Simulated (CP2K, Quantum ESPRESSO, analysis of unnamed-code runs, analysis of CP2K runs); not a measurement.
# Cd_S in CdS (F-43m): how far do the levels depend on the basis and the functional? (CP2K), part 2 of 2

We place the charge-transition levels of Cd_S in CdS (F-43m) with atom-centred orbitals, then repeat the energies at other levels of method to see what holds. Model: a cell of 64 host atoms with 1 S taken out and 1 Cd put in.

CP2K 2026.2; CP2K Gaussian and plane waves DFT, PBEsol, SR-DZVP basis, GTH potentials; charged supercells in a uniform background, point-charge correction with alignment at far sites; energies and band edges count from a defect-free reference that was run again at each level.

So far. Step 2 (Band edges): The gap at this level is 0.88 eV.

## 3. Relaxing each charge state (continued)

Level of this step: CP2K Gaussian and plane waves DFT, PBEsol, SR-DZVP basis, GTH potentials; relaxation of all atoms of a defect supercell (CP2K).

The states that were run, at the zone centre alone, on 1 thread of Arm Neoverse V2, shared host:

```csv
charge,moment (μB),outcome,structures computed,largest displacement of a host atom from its site (Å),lowest empty less highest filled level (eV)
0,0,converged,6,0.54,1.04
+2,0,converged,6,0.47,1.11
−2,0,converged,16,0.63,1.06
−1,1,not converged,-,-,-
+1,1,not converged,-,-,-
```

Against the host's sites the lattice moves most at charge −2 (0.63 Å); the smallest move among the states is 0.47 Å.

## 4. Corrections and levels

A charged cell interacts with its images and the background. The point-charge term, screened by the static dielectric constant, takes that out, and the potential far from the defect is aligned with the host's. Chemical potentials: Cd (hcp) and S (S12 rings, Pnnm; not the stable S8 form), run alike.

By state, in eV; the first energy still holds the atoms taken out or put in:

```csv
charge,moment (μB),"energy over the host, electrons at the valence top",point-charge term,potential shift at far sites,its spread,correction
−2,0,-968.577,0.618,0.159,0.032,0.301
0,0,-971.805,0.000,-,-,0.000
+2,0,-973.935,0.618,-0.011,0.044,0.596
```

Potentials at atomic sites for charge −2, some of the atoms; distances and the model charge refer to the site on which the defect was built:

```csv
atom,distance from that site (Å),potential less the host's (eV),point-charge model (eV)
Cd57,2.680,0.058,0.361
S29,3.889,0.190,0.089
S7,4.366,-0.011,0.029
Cd59,4.754,0.057,0.000
Cd49,5.083,0.043,-0.024
S8,5.885,0.060,-0.021
Cd51,6.464,0.027,-0.106
Cd17,6.488,0.023,-0.107
S39,7.120,0.048,-0.114
S5,7.214,0.037,-0.120
S24,8.317,0.018,-0.127
```

Over the charge states the far sites scatter by a standard deviation of up to 0.04 eV about the model once its mean shift is taken off, which is the uncertainty of the alignment.

Limit set by the element alone; other compounds of these elements are not counted. Chemical potentials from the elements' reference states: Cd 0.00 eV, S -1.21 eV. Formation energies (Cd-rich), with the Fermi level at the valence top and at the conduction bottom (gap 0.88 eV):

```csv
charge,at valence top (eV),at conduction bottom (eV),correction included (eV)
+2,-0.22,1.55,0.60
0,1.32,1.32,0.00
−2,4.85,3.08,0.30
```

```
Fermi level (eV)  lowest formation energy (eV)
            0.00                         -0.22
            0.08                         -0.06
            0.16                          0.10
            0.24                          0.26
            0.32                          0.42
            0.40                          0.59
            0.48                          0.75
            0.56                          0.91
            0.64                          1.07
            0.72                          1.23
            0.80                          1.32
            0.88                          1.32
```

Limit set by the element alone; other compounds of these elements are not counted. Chemical potentials from the elements' reference states: S 0.00 eV, Cd -1.21 eV. Formation energy by charge state (S-rich; gap 0.88 eV):

```csv
charge,at valence top (eV),at conduction bottom (eV),correction included (eV)
+2,2.21,3.97,0.60
0,3.74,3.74,0.00
−2,7.27,5.51,0.30
```

```json
{"Fermi level (eV)": "0.00", "lowest formation energy (eV)": "2.21"}
{"Fermi level (eV)": "0.08", "lowest formation energy (eV)": "2.37"}
{"Fermi level (eV)": "0.16", "lowest formation energy (eV)": "2.53"}
{"Fermi level (eV)": "0.24", "lowest formation energy (eV)": "2.69"}
{"Fermi level (eV)": "0.32", "lowest formation energy (eV)": "2.85"}
{"Fermi level (eV)": "0.40", "lowest formation energy (eV)": "3.01"}
{"Fermi level (eV)": "0.48", "lowest formation energy (eV)": "3.17"}
{"Fermi level (eV)": "0.56", "lowest formation energy (eV)": "3.33"}
{"Fermi level (eV)": "0.64", "lowest formation energy (eV)": "3.49"}
{"Fermi level (eV)": "0.72", "lowest formation energy (eV)": "3.65"}
{"Fermi level (eV)": "0.80", "lowest formation energy (eV)": "3.74"}
{"Fermi level (eV)": "0.88", "lowest formation energy (eV)": "3.74"}
```

So at this level: (+2/0) at 0.77 eV (1.06 without the correction) and (0/−2) at 1.76 eV (1.61 without the correction), in a gap of 0.88 eV. (0/−2) lies outside the gap, so the charge beyond is not the lowest at any Fermi level in the gap, within the error of the correction. Before or after the correction (+2/0) lies near a band edge or past it: the carrier may then sit in a band, where the correction doesn't apply, so this need not be the level of a bound state. Charge −1 and +1 was not obtained, so a level that spans it is only the mean of those that it hides. At the zone centre alone a defect band is sampled at one point, which in cells of this size can move these levels by tenths of an eV or more.

## 5. CP2K, HSE06, UZH-DZVP, ADMM, Γ

PBEsol makes the gap too small and spreads bound carriers. HSE06 mixes in exact exchange, which the auxiliary density matrix method (ADMM) makes affordable here, with the basis and potentials made for hybrids (UZH-DZVP); a short PBE run supplies the starting orbitals and screens the integrals. The structures are kept, so only the electrons respond.

defect.inp reads:

```
&GLOBAL
  PROJECT defect
  RUN_TYPE ENERGY
  PRINT_LEVEL LOW
&END GLOBAL
&FORCE_EVAL
  METHOD QS
  &DFT
    BASIS_SET_FILE_NAME BASIS_MOLOPT_UZH
    BASIS_SET_FILE_NAME BASIS_ADMM_UZH
    POTENTIAL_FILE_NAME POTENTIAL_UZH
    CHARGE 2
    &AUXILIARY_DENSITY_MATRIX_METHOD
      ADMM_TYPE ADMM2
      EXCH_CORRECTION_FUNC PBEX
    &END AUXILIARY_DENSITY_MATRIX_METHOD
    WFN_RESTART_FILE_NAME start-RESTART.wfn
    &MGRID
      CUTOFF 500
      REL_CUTOFF 45
      NGRIDS 5
    &END MGRID
    &QS
      METHOD GPW
      MIN_PAIR_LIST_RADIUS -1
      EPS_DEFAULT 1.0E-10
    &END QS
    &SCF
      SCF_GUESS RESTART
      EPS_SCF 1.0E-6
      MAX_SCF 16
      &OT ON
        MINIMIZER DIIS
        PRECONDITIONER FULL_SINGLE_INVERSE
        ENERGY_GAP 0.001
      &END OT
      &OUTER_SCF ON
        EPS_SCF 1.0E-6
        MAX_SCF 12
      &END OUTER_SCF
    &END SCF
    &XC
      &XC_FUNCTIONAL
        &HYB_GGA_XC_HSE06
        &END HYB_GGA_XC_HSE06
      &END XC_FUNCTIONAL
      &HF
        FRACTION 0.25
        &SCREENING
          EPS_SCHWARZ 1.0E-6
          SCREEN_ON_INITIAL_P T
        &END SCREENING
        &MEMORY
          MAX_MEMORY 1265
        &END MEMORY
        &INTERACTION_POTENTIAL
          POTENTIAL_TYPE SHORTRANGE
          OMEGA 0.11
        &END INTERACTION_POTENTIAL
      &END HF
    &END XC
    &PRINT
      &MULLIKEN ON
        &EACH
          QS_SCF 0
          GEO_OPT 0
          CELL_OPT 0
          MD 0
        &END EACH
        ADD_LAST NUMERIC
      &END MULLIKEN
      &MO_CUBES ON
        NHOMO 8
        NLUMO 5
        WRITE_CUBE F
        &EACH
          QS_SCF 0
          GEO_OPT 0
          CELL_OPT 0
          MD 0
        &END EACH
        ADD_LAST NUMERIC
      &END MO_CUBES
      &E_DENSITY_CUBE ON
        STRIDE 2 2 2
        &EACH
          QS_SCF 0
          GEO_OPT 0
          CELL_OPT 0
          MD 0
        &END EACH
        ADD_LAST NUMERIC
      &END E_DENSITY_CUBE
      &V_HARTREE_CUBE ON
        STRIDE 2 2 2
        &EACH
          QS_SCF 0
          GEO_OPT 0
          CELL_OPT 0
          MD 0
        &END EACH
        ADD_LAST NUMERIC
      &END V_HARTREE_CUBE
    &END PRINT
  &END DFT
  &SUBSYS
    &CELL
      A 11.7718140000 0.0000000000 0.0000000000
      B 0.0000000000 11.7718140000 0.0000000000
      C 0.0000000000 0.0000000000 11.7718140000
      PERIODIC XYZ
    &END CELL
    &COORD
      Cd  -0.0000080000 -0.0076890000 0.0012550000
      Cd  -0.0141600000 2.9267620000 2.9250500000
[... 9 atom lines left out ...]
      Cd  2.6877550000 2.6834970000 5.6334510000
[... 3 atom lines left out ...]
      Cd  4.4043030000 4.4205160000 7.3842810000
[... 10 atom lines left out ...]
      Cd  2.6663380000 6.1733730000 9.0980390000
[... 14 atom lines left out ...]
      Cd  6.1587100000 2.6781830000 9.0942740000
[... 14 atom lines left out ...]
      Cd  6.1369400000 6.1297500000 5.6129980000
[... 3 atom lines left out ...]
      S   7.3631420000 7.3628840000 7.3790800000
[... 2 atom lines left out ...]
      S   10.2959440000 10.2984330000 7.3572600000
    &END COORD
    &KIND Cd
      BASIS_SET DZVP-MOLOPT-PBE0-GTH-q12
      POTENTIAL GTH-PBE0-q12
      BASIS_SET AUX_FIT admm-dz-q12
    &END KIND
    &KIND S
      BASIS_SET DZVP-MOLOPT-PBE0-GTH-q6
      POTENTIAL GTH-PBE0-q6
      BASIS_SET AUX_FIT admm-dz-q6
    &END KIND
    &PRINT
      &ATOMIC_COORDINATES ON
      &END ATOMIC_COORDINATES
      &CELL ON
      &END CELL
    &END PRINT
  &END SUBSYS
  &PRINT
    &FORCES ON
    &END FORCES
  &END PRINT
&END FORCE_EVAL
```

start.inp reads:

```
&GLOBAL
  PROJECT start
  RUN_TYPE ENERGY
  PRINT_LEVEL LOW
&END GLOBAL
&FORCE_EVAL
  METHOD QS
  &DFT
    BASIS_SET_FILE_NAME BASIS_MOLOPT_UZH
    BASIS_SET_FILE_NAME BASIS_ADMM_UZH
    POTENTIAL_FILE_NAME POTENTIAL_UZH
    CHARGE 2
    &MGRID
      CUTOFF 500
      REL_CUTOFF 45
      NGRIDS 5
    &END MGRID
    &QS
      METHOD GPW
      EPS_DEFAULT 1.0E-10
    &END QS
    &SCF
      SCF_GUESS ATOMIC
      EPS_SCF 1.0E-4
      MAX_SCF 16
      &OT ON
        MINIMIZER DIIS
        PRECONDITIONER FULL_ALL
        ENERGY_GAP 0.001
      &END OT
      &OUTER_SCF ON
        EPS_SCF 1.0E-4
        MAX_SCF 12
      &END OUTER_SCF
    &END SCF
    &XC
      &XC_FUNCTIONAL PBE
      &END XC_FUNCTIONAL
    &END XC
    &PRINT
      &MULLIKEN ON
        &EACH
          QS_SCF 0
          GEO_OPT 0
          CELL_OPT 0
          MD 0
        &END EACH
        ADD_LAST NUMERIC
      &END MULLIKEN
      &MO_CUBES ON
        NHOMO 8
        NLUMO 5
        WRITE_CUBE F
        &EACH
          QS_SCF 0
          GEO_OPT 0
          CELL_OPT 0
          MD 0
        &END EACH
        ADD_LAST NUMERIC
      &END MO_CUBES
    &END PRINT
  &END DFT
  &SUBSYS
    &CELL
      A 11.7718140000 0.0000000000 0.0000000000
      B 0.0000000000 11.7718140000 0.0000000000
      C 0.0000000000 0.0000000000 11.7718140000
      PERIODIC XYZ
    &END CELL
    &COORD
      Cd  -0.0000080000 -0.0076890000 0.0012550000
      Cd  -0.0141600000 2.9267620000 2.9250500000
[... 9 atom lines left out ...]
      Cd  2.6877550000 2.6834970000 5.6334510000
[... 3 atom lines left out ...]
      Cd  4.4043030000 4.4205160000 7.3842810000
[... 10 atom lines left out ...]
      Cd  2.6663380000 6.1733730000 9.0980390000
[... 14 atom lines left out ...]
      Cd  6.1587100000 2.6781830000 9.0942740000
[... 14 atom lines left out ...]
      Cd  6.1369400000 6.1297500000 5.6129980000
[... 3 atom lines left out ...]
      S   7.3631420000 7.3628840000 7.3790800000
[... 2 atom lines left out ...]
      S   10.2959440000 10.2984330000 7.3572600000
    &END COORD
    &KIND Cd
      BASIS_SET DZVP-MOLOPT-PBE0-GTH-q12
      POTENTIAL GTH-PBE0-q12
    &END KIND
    &KIND S
      BASIS_SET DZVP-MOLOPT-PBE0-GTH-q6
      POTENTIAL GTH-PBE0-q6
    &END KIND
    &PRINT
      &ATOMIC_COORDINATES ON
      &END ATOMIC_COORDINATES
      &CELL ON
      &END CELL
    &END PRINT
  &END SUBSYS
  &PRINT
    &FORCES ON
    &END FORCES
  &END PRINT
&END FORCE_EVAL
```

On the command line:

```sh
$ OMP_NUM_THREADS=1 cp2k.psmp -i start.inp -o start.out
$ OMP_NUM_THREADS=1 cp2k.psmp -i defect.inp -o defect.out
```

Numbers of over 12 decimals in the logs are rounded to 6 here.

The log of the run:

```text
CP2K| version string:                                       CP2K version 2026.2
 CP2K| Input file name                                                defect.inp

[...]
GLOBAL| Basis set file name                                    BASIS_MOLOPT_UZH
 GLOBAL| Potential file name                                       POTENTIAL_UZH
[...]
GLOBAL| Project name                                                     defect
 GLOBAL| Run type                                                         ENERGY
[...]
GLOBAL| Total number of message passing processes                             1
 GLOBAL| Number of threads for this process                                    1
[...]
CELL| Volume [angstrom^3]:                                          1631.286245
 CELL| Vector a [angstrom]:      11.772     0.000     0.000   |a| =    11.771814
 CELL| Vector b [angstrom]:       0.000    11.772     0.000   |b| =    11.771814
 CELL| Vector c [angstrom]:       0.000     0.000    11.772   |c| =    11.771814
 CELL| Angle (b,c), alpha [degree]:                                    90.000000
 CELL| Angle (a,c), beta  [degree]:                                    90.000000
 CELL| Angle (a,b), gamma [degree]:                                    90.000000
 CELL| Numerically orthorhombic:                                             YES
 CELL| Periodicity                                                           XYZ

[...]
TOTAL NUMBERS AND MAXIMUM NUMBERS

  Total number of            - Atomic kinds:                                   2
                             - Atoms:                                         64
                             - Shell sets:                                    64
[...]
Total energy:                                             -1861.684843

  outer SCF iter =    1 RMS gradient =   0.77E-06 energy =      -1861.6848430051
  outer SCF loop converged in   1 iterations or   10 steps

 The electron density is written in Cube    file format to the file:

 defect-ELECTRON_DENSITY-1_0.cube

 !-----------------------------------------------------------------------------!
                     Mulliken Population Analysis

 #  Atom  Element  Kind  Atomic population                           Net charge
       1     Cd       1         11.366004                              0.633996
       2     Cd       1         11.389122                              0.610878
       3     Cd       1         11.389327                              0.610673
[...]
63     S        2          6.578922                             -0.578922
      64     S        2          6.563313                             -0.563313
 # Total charge                            580.000000                  2.000000

 !-----------------------------------------------------------------------------!

  Eigenvalues of the occupied subspace spin            1
 ---------------------------------------------
      -0.40929606     -0.40197073     -0.40193179     -0.40186187
      -0.39959004     -0.39955695     -0.39852520     -0.39850225
      -0.39847444     -0.39659925     -0.39657989     -0.39653469
[...]
0.05924237      0.05930166      0.05931933      0.08184298
       0.08186435      0.08186794
 Fermi Energy [eV] :    2.227740

  Using OT eigensolver for additional unoccupied orbitals spin            1
  Lowest Eigenvalues of the unoccupied subspace spin            1
 -----------------------------------------------------
 OT| Eigensolver reached convergence in 71 iterations
       0.16398499      0.18660708      0.18673707      0.18681136
       0.23448407

 HOMO - LUMO gap [eV] :    2.234518

 ENERGY| Total FORCE_EVAL ( QS ) energy [hartree]          -1861.684843
```

By state, in eV; the first energy still holds the atoms taken out or put in:

```csv
charge,moment (μB),"energy over the host, electrons at the valence top",point-charge term,potential shift at far sites,its spread,correction
−2,0,-985.683,0.618,0.170,0.032,0.278
0,0,-990.386,0.000,-,-,0.000
+2,0,-994.605,0.618,0.011,0.042,0.640
```

Against the first level the gap goes from 0.88 to 2.03 eV, and the level that moves most, (+2/0), from 0.77 to 1.79 eV; counted from the conduction bottom it moves by 0.12 eV, so it follows the conduction band more closely, by this count alone (no common zero is set between the two levels of method).

## 6. Side by side

Gap and levels in eV, each above its own valence top:

```csv
level of method,gap,(+2/0),(0/−2),runs
"CP2K, PBEsol, SR-DZVP, Γ",0.88,0.77,1.76,relaxations
"CP2K, HSE06, UZH-DZVP, ADMM, Γ",2.03,1.79,2.49,single points
```

Values below zero or above the gap of their row lie outside the gap.

## 7. Outcome

```
gap of the host (CP2K, PBEsol)                   : 0.88 eV
gap with HSE06                                   : 2.03 eV
level (plus 2/0), CP2K, PBEsol, SR-DZVP, Γ       : 0.77 eV above the valence top, near a band edge before or after the correction
level (plus 2/0), CP2K, HSE06, UZH-DZVP, ADMM, Γ : 1.79 eV above the valence top, near a band edge before or after the correction
```

At the level trusted most (CP2K, HSE06, UZH-DZVP, ADMM, Γ) the charge changes at 1.79 eV (+2/0) above the valence top, in a gap of 2.03 eV. Without the point-charge correction (+2/0) would lie near a band edge or past it, so the depth rests on a correction that holds for a bound carrier alone. Charge −1 and +1 was not obtained at that level, so a level that spans it is only the mean of the two that it hides, and no sign that this charge is unstable. HSE06, with its own basis and potentials, opens the gap by 1.15 eV, and the levels move by 0.73 to 1.02 eV against the valence top; a relaxation under the hybrid, not done here, would move them further. (+2/0) and (0/−2) reach a band edge before or after the correction; the carrier may then sit in a band, where the point-charge correction doesn't apply and the value depends on how these k-points fill the band, which is not corrected here. CP2K warns that the screened exchange reaches further than half the cell and that total energies may suffer; neither this nor the small auxiliary basis was tested against a larger cell or plane waves, so the hybrid's gap and levels are rough. Not obtained: charge −1 with moment 1 μB (not converged) and charge +1 with moment 1 μB (not converged). The formation energy turns negative for some Fermi levels (Cd-rich), which would push the Fermi level away from there. Only the charges −2, 0 and +2 were placed; others may be stable too. Limits: sampling at the zone centre alone can move energies of charged and open-shell states by tenths of an eV or more in cells of this size; spin–orbit coupling, which can matter with heavy atoms, is left out.

[Logs are printed without paths, hosts, clocks, repeated set-up lines and the standing remarks that a program may print on its own settings, such as how far it seeks lower states.]

[Hosts, paths, dates, database ids (printed as entryN), source tags and the programs' standing remarks are cut or masked in the printed files.]

[For some hosts the program warned that the k-mesh of the response run may be too coarse for force constants and the static dielectric constant; such warnings are not shown here.]

[Charge tables in the logs are Mulliken or Hirshfeld populations, whose sizes and signs can differ; where basis functions stand at a vacancy, SIESTA counts their charge against the missing atom's valence.]

[In relaxation paths of CP2K, step 0 can be the structure after the first move, since the trajectory file begins there, and the last row can be the final structure solved once more.]

[This study's Quantum ESPRESSO runs used version 7.5.]
